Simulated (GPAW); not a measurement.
# CeSb2Au: which magnetic order is lowest

Aim: find out whether CeSb2Au carries moments, and which collinear order costs least.

Calculated with GPAW 26.7.0; PBE with U = 6 eV on Ce f; plane waves with GPAW's PAW setups, scalar-relativistic.

Report form: the programs' logs are mostly left out.

## (1) The structure

Symmetry: P4/nmm, No. 129, tetragonal system. The conventional cell has a = 4.444 Å, b = 4.444 Å, c = 10.255 Å, α = 90.00°, β = 90.00°, γ = 90.00°. Ce has 8 Sb at 3.24 to 3.36 Å and 4 Au at 3.42 Å nearest. Sb has 4 Sb at 3.14 Å and 4 Ce at 3.36 Å nearest. Nearest to Sb lie 4 Au at 2.87 Å and 4 Ce at 3.24 Å. Nearest to Au lie 4 Sb at 2.87 Å and 4 Au at 3.14 Å and 4 Ce at 3.42 Å. Farther neighbours are not listed.

The cell comes from a database of computed structures and need not be the stable phase.

## (2) Start 1: ferro ++

Parallel moments need no larger cell; this start tests for a ferromagnetic state only. A Hubbard term is added for the open shell, at a value in common use.

File order1.py:

```python
import json
import numpy as np
from ase import Atoms
from ase.parallel import paropen, parprint
from gpaw import GPAW

atoms = Atoms(['Ce', 'Ce', 'Sb', 'Sb', 'Sb', 'Sb', 'Au', 'Au'],
    cell=[[4.443886, 0.0, 0.0],
         [0.0, 4.443886, 0.0],
         [0.0, 0.0, 10.25481142]],
    scaled_positions=[[0.0, 0.5, 0.75364855],
         [0.5, 0.0, 0.24635145],
         [0.5, 0.5, 0.0],
         [0.0, 0.0, 0.0],
         [0.0, 0.5, 0.32298012],
         [0.5, 0.0, 0.67701988],
         [0.5, 0.5, 0.5],
         [0.0, 0.0, 0.5]],
    pbc=True,
    magmoms=[1.0, 1.0, 0.0, 0.0, 0.0, 0.0, 0.0, 0.0])
atoms.calc = GPAW(mode={'name': 'pw', 'ecut': 700},
    xc='PBE',
    kpts={'size': (10, 10, 6), 'gamma': True},
    occupations={'name': 'fermi-dirac', 'width': 0.05},
    convergence={'density': 1e-05, 'energy': 1e-05},
    maxiter=200,
    setups={'Ce': ':f,6.0'},
    symmetry={'tolerance': 1e-4},
    txt='order1.txt')
e = atoms.get_potential_energy(force_consistent=True)
res = {'free_energy': e, 'energy_sigma0': atoms.get_potential_energy(), 'fermi_energy': atoms.calc.get_fermi_level()}
res['moments'] = atoms.get_magnetic_moments().tolist()
res['total'] = atoms.get_magnetic_moment()
parprint('site moments (muB):', np.round(res['moments'], 3))
parprint(f"total moment: {res['total']:.3f} muB")
parprint(f'free energy: {e:.6f} eV')
atoms.calc.write('order1.gpw')
with paropen('results.json', 'w') as f:
    json.dump(res, f)
```

The run is started by

```
$ OMP_NUM_THREADS=1 mpirun -n 4 gpaw python order1.py > order1.log
```

Elapsed: 39 min, on 4 MPI ranks of Arm Neoverse V1, shared host; peak memory 3.2 GiB; 2.6 h of CPU time.

Spin moment in the augmentation sphere by atom:

```
atom  spin moment in the augmentation sphere (μB)
 Ce1                                        0.953
 Ce2                                        0.953
 Sb3                                       -0.002
 Sb4                                       -0.013
 Sb5                                       -0.013
 Sb6                                       -0.013
 Au7                                       -0.004
 Au8                                       -0.008
```

Read from the output:

```yaml
magnetization: 1.950 μB
final_state: ferromagnetic
```

After 46 cycles the largest moment stands at 0.953 μB.

## (3) Run 2 (antiferro +-)

Another pattern of signs weighs the neighbour shells otherwise.

order2.py is the script of step 2 with these lines changed:

```diff
@@ -19,3 +19,3 @@
     pbc=True,
-    magmoms=[1.0, 1.0, 0.0, 0.0, 0.0, 0.0, 0.0, 0.0])
+    magmoms=[1.0, -1.0, 0.0, 0.0, 0.0, 0.0, 0.0, 0.0])
 atoms.calc = GPAW(mode={'name': 'pw', 'ecut': 700},
@@ -28,3 +28,3 @@
     symmetry={'tolerance': 1e-4},
-    txt='order1.txt')
+    txt='order2.txt')
 e = atoms.get_potential_energy(force_consistent=True)
@@ -36,3 +36,3 @@
 parprint(f'free energy: {e:.6f} eV')
-atoms.calc.write('order1.gpw')
+atoms.calc.write('order2.gpw')
 with paropen('results.json', 'w') as f:
```

The run is started by

```
$ OMP_NUM_THREADS=1 mpirun -n 4 gpaw python order2.py > order2.log
```

The job ended after 49 min (4 MPI ranks; peak memory 4.5 GiB; 3.3 h of CPU time).

Spin moment in the augmentation sphere by atom:

```
atom  spin moment in the augmentation sphere (μB)
 Ce1                                        0.956
 Ce2                                       -0.956
 Sb3                                        0.000
 Sb4                                        0.000
 Sb5                                        0.006
 Sb6                                       -0.006
 Au7                                        0.000
 Au8                                        0.000
```

This step gave:

```
magnetization : 0 μB
final state   : antiferromagnetic
```

It lies 0.446 meV a seeded atom under the first start, and its largest moment is 0.956 μB against 0.953 μB.

## (4) Run 3 (no spin polarisation)

A run without seeds gives the energy of the state without moments.

nospin.py is the script of step 3 with these lines changed:

```diff
@@ -18,4 +18,3 @@
          [0.0, 0.0, 0.5]],
-    pbc=True,
-    magmoms=[1.0, -1.0, 0.0, 0.0, 0.0, 0.0, 0.0, 0.0])
+    pbc=True)
 atoms.calc = GPAW(mode={'name': 'pw', 'ecut': 700},
@@ -28,11 +27,7 @@
     symmetry={'tolerance': 1e-4},
-    txt='order2.txt')
+    txt='nospin.txt')
 e = atoms.get_potential_energy(force_consistent=True)
 res = {'free_energy': e, 'energy_sigma0': atoms.get_potential_energy(), 'fermi_energy': atoms.calc.get_fermi_level()}
-res['moments'] = atoms.get_magnetic_moments().tolist()
-res['total'] = atoms.get_magnetic_moment()
-parprint('site moments (muB):', np.round(res['moments'], 3))
-parprint(f"total moment: {res['total']:.3f} muB")
 parprint(f'free energy: {e:.6f} eV')
-atoms.calc.write('order2.gpw')
+atoms.calc.write('nospin.gpw')
 with paropen('results.json', 'w') as f:
```

The run is started by

```
$ OMP_NUM_THREADS=1 mpirun -n 4 gpaw python nospin.py > nospin.log
```

It took 14 min on 4 MPI ranks; peak memory 2.2 GiB.

This step gave:

```yaml
final_state: non-magnetic (no spin polarisation)
```

It lies 1548 meV a seeded atom over the first start.

## (5) Energies of the orders

These are free energies at a smearing of 0.05 eV, so its entropy term is in the differences. They are divided by the number of seeded atoms, so that cells of unlike size compare.

Orders:

```
               start        final state  typed order kept  energy over the lowest (meV a seeded atom)  largest site moment (μB)  net moment (μB a primitive cell)  mesh matched  CPU time (s)
            ferro ++      ferromagnetic               yes                                      0.4456                    0.9528                              1.95           yes          9283
        antiferro +-  antiferromagnetic               yes                                           0                    0.9557                                 0           yes         11713
no spin polarisation       non-magnetic                 -                                        1548                         0                                 0           yes          3290
```

## (6) Outcome

```yaml
lowest_state_found: antiferromagnetic (typed antiferro +-)
largest_site_moment: 0.956 μB
next_state: ferromagnetic, 0.446 meV a seeded atom higher
run_without_spin_seeds_over_the_lowest: 1548 meV a seeded atom
```

**Reading.** The lowest state found is antiferromagnetic, reached from the start antiferro +-, with moments up to 0.956 μB. The two lowest states lie so close that the mesh, the functional or spin–orbit coupling could swap them. Under a U a spinless open shell is left with part-filled orbitals, which the U penalises, so its energy is no clean measure of what the moments gain. This is the lowest of 3 finished starts, no proof of the ground state. Open f shells have many stationary orbital fillings, so the state need not be the lowest, and spin-only moments miss the orbital part.

[Logs and program files are shortened in this print: banners, set-up blocks, solver, clock and traceback lines can be left out without a mark of their own.]

[Logs are printed without paths, hosts, clocks, repeated set-up lines and the standing remarks that a program may print on its own settings, such as how far it seeks lower states.]

[Hosts, paths, dates, database ids (printed as entryN), source tags and the programs' standing remarks are cut or masked in the printed files.]

[Where a cell is said to come from a database of computed structures, the database is the Materials Project.]
